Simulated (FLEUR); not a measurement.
# Magnetic state of CeMg from several starts, part 3 of 3

Does CeMg prefer parallel or opposed moments?

FLEUR MaX-R8.1; PBE with U = 6 eV on Ce f; all-electron FLAPW, Dirac cores, scalar-relativistic bands.

So far, largest spin moment in the muffin-tin sphere (μB): step 2 (start 1: ferro +) 1.04; step 3 (run 2 (antiferro q=(0,1/2,1/2) +-)) 1.05; step 4 (run 3 (antiferro q=(0,0,1/2) +-)) 1.06.

## Step 6: Spin–orbit coupling, moments along [001]

Level of this step: PBE with U = 6 eV on Ce f; all-electron FLAPW, Dirac cores, scalar-relativistic bands with spin-orbit coupling (FLEUR).

Spin–orbit coupling ties the spins to the lattice and lets orbital moments form.

A new self-consistent run of the start antiferro q=(0,1/2,1/2) +-, with the moments along z. Here n_mmp_mat seeds f states of whole m by Hund's three rules. The k list default-1 (kpts.xml, not shown) is a Γ-centred 6×3×6 mesh.

Input file inp.xml:

```
<?xml version="1.0" encoding="UTF-8" standalone="no"?>
<fleurInput fleurInputVersion="0.39">
   <comment>
      CeMg
   </comment>
   <calculationSetup>
      <cutoffs Kmax="3.6" Gmax="10.8" GmaxXC="10.8" numbands="124"/>
      <scfLoop itmax="130" minDistance="0.0001" maxIterBroyd="15" imix="Anderson" alpha="0.05" precondParam="0.0" spinf="2.0" sdNocoIR="T"/>
      <coreElectrons ctail="T" frcor="F" kcrel="0" coretail_lmax="0"/>
      <xcFunctional name="pbe" relativisticCorrections="F"/>
      <magnetism jspins="2"/>
      <soc l_soc="T" theta="0.0" phi="0.0" spav="F"/>
      <expertModes spex="0" secvar="F"/>
      <geometryOptimization l_f="F" forcealpha="1.0" forcemix="BFGS" epsdisp="0.00001" epsforce="0.00001"/>
      <ldaU l_linMix="F" mixParam="0.05" spinf="1.0"/>
   </calculationSetup>
   <cell>
      <bzIntegration valenceElectrons="44.0" mode="hist" fermiSmearingEnergy="0.00183747">
         <kPointListSelection listName="default-1"/>
         <xi:include xmlns:xi="http://www.w3.org/2001/XInclude" href="kpts.xml"> </xi:include>
      </bzIntegration>
      <xi:include xmlns:xi="http://www.w3.org/2001/XInclude" href="sym.xml"> </xi:include>
      <bulkLattice scale="1.0">
         <bravaisMatrix>
            <row-1>    7.3661524336908002     0.0000000000000000     0.0000000000000000</row-1>
            <row-2>    0.0000000000000000    14.7323048673816004     0.0000000000000000</row-2>
            <row-3>    0.0000000000000000     7.3661524336908002     7.3661524336908002</row-3>
         </bravaisMatrix>
      </bulkLattice>
   </cell>
   <atomSpecies>
      <species name="Cerium (Ce1.000" element="Ce" atomicNumber="58">
         <mtSphere radius="2.8" gridPoints="925" logIncrement="0.014"/>
         <atomicCutoffs lmax="10" lnonsphr="8"/>
         <electronConfig flipSpins="F">
            <coreConfig>(1s1/2) (2s1/2) (2p1/2) (2p3/2) (3s1/2) (3p1/2) (3p3/2) (4s1/2) (3d3/2) (3d5/2) (4p1/2) (4p3/2) (4d3/2) (4d5/2)</coreConfig>
            <valenceConfig>(5s1/2) (5p1/2) (5p3/2) (6s1/2) (5d3/2) (5d5/2) (4f5/2) (4f7/2)</valenceConfig>
            <stateOccupation state="(5d3/2)" spinUp="0.2" spinDown="0.2"/>
            <stateOccupation state="(5d5/2)" spinUp="0.3" spinDown="0.3"/>
            <stateOccupation state="(4f5/2)" spinUp="0.4285714285714" spinDown="0.0"/>
            <stateOccupation state="(4f7/2)" spinUp="0.5714285714286" spinDown="0.0"/>
         </electronConfig>
         <energyParameters s="6" p="6" d="5" f="4"/>
         <ldaU l="3" U="6.0" J="0.0" l_amf="F"/>
         <lo type="SCLO" l="0" n="5" eDeriv="0"/>
         <lo type="SCLO" l="1" n="5" eDeriv="0"/>
      </species>
      <species name="Cerium (Ce-1.000" element="Ce" atomicNumber="58">
         <mtSphere radius="2.8" gridPoints="925" logIncrement="0.014"/>
         <atomicCutoffs lmax="10" lnonsphr="8"/>
         <electronConfig flipSpins="F">
            <coreConfig>(1s1/2) (2s1/2) (2p1/2) (2p3/2) (3s1/2) (3p1/2) (3p3/2) (4s1/2) (3d3/2) (3d5/2) (4p1/2) (4p3/2) (4d3/2) (4d5/2)</coreConfig>
            <valenceConfig>(5s1/2) (5p1/2) (5p3/2) (6s1/2) (5d3/2) (5d5/2) (4f5/2) (4f7/2)</valenceConfig>
            <stateOccupation state="(5d3/2)" spinUp="0.2" spinDown="0.2"/>
            <stateOccupation state="(5d5/2)" spinUp="0.3" spinDown="0.3"/>
            <stateOccupation state="(4f5/2)" spinUp="0.0" spinDown="0.4285714285714"/>
            <stateOccupation state="(4f7/2)" spinUp="0.0" spinDown="0.5714285714286"/>
         </electronConfig>
         <energyParameters s="6" p="6" d="5" f="4"/>
         <ldaU l="3" U="6.0" J="0.0" l_amf="F"/>
         <lo type="SCLO" l="0" n="5" eDeriv="0"/>
         <lo type="SCLO" l="1" n="5" eDeriv="0"/>
      </species>
      <species name="Magnesium (Mg)" element="Mg" atomicNumber="12">
         <mtSphere radius="2.8" gridPoints="925" logIncrement="0.013"/>
         <atomicCutoffs lmax="10" lnonsphr="8"/>
         <electronConfig flipSpins="F">
            <coreConfig>(1s1/2)</coreConfig>
            <valenceConfig>(2s1/2) (2p1/2) (2p3/2) (3s1/2)</valenceConfig>
         </electronConfig>
         <energyParameters s="3" p="3" d="3" f="4"/>
         <lo type="SCLO" l="0" n="2" eDeriv="0"/>
         <lo type="SCLO" l="1" n="2" eDeriv="0"/>
      </species>
   </atomSpecies>
   <atomGroups>
      <atomGroup species="Cerium (Ce1.000">
         <relPos label="                   1">1.000/2.000 .0000000000 1.000/2.000</relPos>
         <force calculate="T" relaxXYZ="TTT"/>
      </atomGroup>
      <atomGroup species="Cerium (Ce-1.000">
         <relPos label="                   2">1.000/2.000 1.000/2.000 1.000/2.000</relPos>
         <force calculate="T" relaxXYZ="TTT"/>
      </atomGroup>
      <atomGroup species="Magnesium (Mg)">
         <relPos label="                   3">.0000000000 .0000000000 .0000000000</relPos>
         <relPos label="                   4">.0000000000 1.000/2.000 .0000000000</relPos>
         <force calculate="T" relaxXYZ="TTT"/>
      </atomGroup>
   </atomGroups>
   <output dos="F" band="F" slice="F">
      <bandDOS minEnergy="-.5*Htr" maxEnergy="0.5*Htr" sigma="0.015" storeEVData="T"/>
      <plotting iplot="0" polar="F">
         <plot TwoD="T" vec1="  1.0  0.0  0.0" vec2="  0.0  1.0  0.0" vec3="  0.0  0.0  1.0" zero="  0.0  0.0  0.0" file="plot"/>
      </plotting>
      <moessbauerParams electricFieldGradient="F" isomerShift="F" coreHyperfine="F" valenceHyperfine="F"/>
   </output>
</fleurInput>
```

Input file crystal.txt:

```
CeMg
&input film=F cartesian=F /
3.89800000000  0.00000000000  0.00000000000
0.00000000000  7.79600000000  0.00000000000
0.00000000000  3.89800000000  3.89800000000
1.8897261246
1.0 1.0 1.0

4
58 0.50000000000  0.00000000000  0.50000000000 : 1.000
58 0.50000000000  0.50000000000  0.50000000000 : -1.000
12 0.00000000000  0.00000000000  0.00000000000
12 0.00000000000  0.50000000000  0.00000000000

&soc 0.0000000 0.0000000 /
&kpt div1=6 div2=3 div3=6 gamma=T /
```

Run with:

```
OMP_NUM_THREADS=1 inpgen -f crystal.txt > inpgen.log  # inp.xml is then edited as shown
OMP_NUM_THREADS=1 mpirun -n 4 fleur_MPI > fleur.log
```

What it wrote:

```text
[banner, memory and clock lines left out]
Welcome to FLEUR        (www.flapw.de)
      MaX-Release 8.1          (www.max-centre.eu)

 ========== k-point set info ==========
 Selected k-point list: default-1
 k-point list type: mesh
 6 x 3 x 6
 Number of k points: 40

 [... set-up left out ...]
 Iteration:     1   Distance:      12.23862177 me/bohr^3
 Iteration:     2   Distance:      11.60646193 me/bohr^3
 Iteration:     3   Distance:       1.61822711 me/bohr^3
 Iteration:     4   Distance:       0.94482482 me/bohr^3
 Iteration:     5   Distance:       0.36194108 me/bohr^3
 Iteration:     6   Distance:       0.15850967 me/bohr^3
 Iteration:     7   Distance:       0.15192431 me/bohr^3
 Iteration:     8   Distance:       0.13805216 me/bohr^3
 Iteration:     9   Distance:       0.15790152 me/bohr^3
 Iteration:    10   Distance:       0.15159075 me/bohr^3
[... 27 iterations left out ...]
 Iteration:    38   Distance:       0.00036947 me/bohr^3
 Iteration:    39   Distance:       0.00027312 me/bohr^3
 Iteration:    40   Distance:       0.00028235 me/bohr^3
 Iteration:    41   Distance:       0.00027464 me/bohr^3
 Iteration:    42   Distance:       0.00021441 me/bohr^3
 Iteration:    43   Distance:       0.00014910 me/bohr^3
 Iteration:    44   Distance:       0.00014536 me/bohr^3
 Iteration:    45   Distance:       0.00011766 me/bohr^3
 Iteration:    46   Distance:       0.00010259 me/bohr^3
 Iteration:    47   Distance:       0.00009562 me/bohr^3

 ********************************************************************
 Run finished successfully
 Stop message:
   all done
 ********************************************************************

--- out.xml (last complete iteration) ---
<iteration numberForCurrentRun="   47" overallNumber="   47">
         [... left out ...]
         <bandgap value="0.0000000811" units="eV"/>
         <sumValenceSingleParticleEnergies value="-31.8795297208" units="Htr"/>
         <FermiEnergy value="0.2579936848" units="Htr"/>
         [... left out ...]
         <magneticMomentsInMTSpheres units="muBohr">
            <globalMagMoment atomType="1" vec="0.00000   0.00000   1.06634"/>
            <globalMagMoment atomType="2" vec="0.00000   0.00000  -1.06634"/>
            <globalMagMoment atomType="3" vec="0.00000   0.00000   0.00000"/>
         </magneticMomentsInMTSpheres>
         <orbitalMomentsInMTSpheres units="muBohr">
            <globalMagMoment atomType="1" vec="0.00000   0.00000  -2.90808"/>
            <globalMagMoment atomType="2" vec="0.00000   0.00000   2.90808"/>
            <globalMagMoment atomType="3" vec="0.00000   0.00000   0.00000"/>
         </orbitalMomentsInMTSpheres>
         [... left out ...]
         <totalEnergy value="   -18131.3571109830" units="Htr">
            <sumOfEigenvalues value="   -11159.0113886110">
               <coreElectrons value="-11127.1318588902"/>
               <valenceElectrons value="-31.8795297208"/>
            </sumOfEigenvalues>
         [... left out ...]
            <freeEnergy value="-18131.3588574186"/>
            <extrapolationTo0K value="-18131.3579842008"/>
         </totalEnergy>
         [... left out ...]
         <ldaUDensityMatrixConvergence>
            <distance spin="1" distance="0.000005"/>
            <distance spin="2" distance="0.000005"/>
         </ldaUDensityMatrixConvergence>
         <densityConvergence units="me/bohr^3">
            <chargeDensity spin="1" distance="0.0000511356"/>
            <chargeDensity spin="2" distance="0.0000525714"/>
            <overallChargeDensity distance="0.0000401647"/>
            <spinDensity distance="0.0000956243"/>
         </densityConvergence>
      </iteration>
```

Elapsed: 8.8 min, on 4 MPI ranks of Intel Xeon Platinum 8488C (Sapphire Rapids), shared host; peak memory 0.75 GiB; 35 min of CPU time.

Spin moment in the muffin-tin sphere by atom:

| atom | spin moment in the muffin-tin sphere (μB) |
| --- | --- |
| Ce1 | 1.07 |
| Ce2 | -1.07 |
| Mg3 | 0.00 |
| Mg4 | 0.00 |

This step gave:

- free energy: -493379.4090 eV
- program's band gap on this mesh (in a metal only a level spacing): 8.11e-8 eV
- magnetization: 0 μB
- final state: antiferromagnetic
- orbital moment along the spin: -2.908 μB

Orbital moment in the sphere, along the spin axis by atom:

```csv
atom,"orbital moment in the sphere, along the spin axis (μB)"
Ce1,-2.91
Ce2,2.91
Mg3,0.00
Mg4,0.00
```

## Step 7: What came out

* lowest state found: antiferromagnetic (typed antiferro q=(0,1/2,1/2) +-)
* largest site spin moment: 1.05 μB
* next finished state: ferromagnetic, 1.46 meV a seeded atom higher
* orbital moment on the atom of largest spin, along its spin (spin–orbit run): -2.91 μB
* spin plus orbital moment: Ce 1.84 μB

In words: The lowest state found is antiferromagnetic, reached from the start antiferro q=(0,1/2,1/2) +-, with moments up to 1.05 μB. The two lowest states lie so close that the mesh, the functional or spin–orbit coupling could swap them. The orbital moment is antiparallel to the spin, as Hund's third rule has it for a shell under half filled. The f shell was seeded by Hund's rules, so the run need not end in the lowest state; crystal-field states that mix several m can carry less. Only 3 starts were tried; other patterns of signs, canted and longer-period orders were not. Open f shells have many stationary orbital fillings, so the state need not be the lowest, and spin-only moments miss the orbital part.

[Logs and program files are shortened in this print: banners, set-up blocks, solver, clock and traceback lines can be left out without a mark of their own.]

[Logs are printed without paths, hosts, clocks, repeated set-up lines and the standing remarks that a program may print on its own settings, such as how far it seeks lower states.]

[Hosts, paths, dates, database ids (printed as entryN), source tags and the programs' standing remarks are cut or masked in the printed files.]

[Where a cell is said to come from a database of computed structures, the database is the Materials Project.]
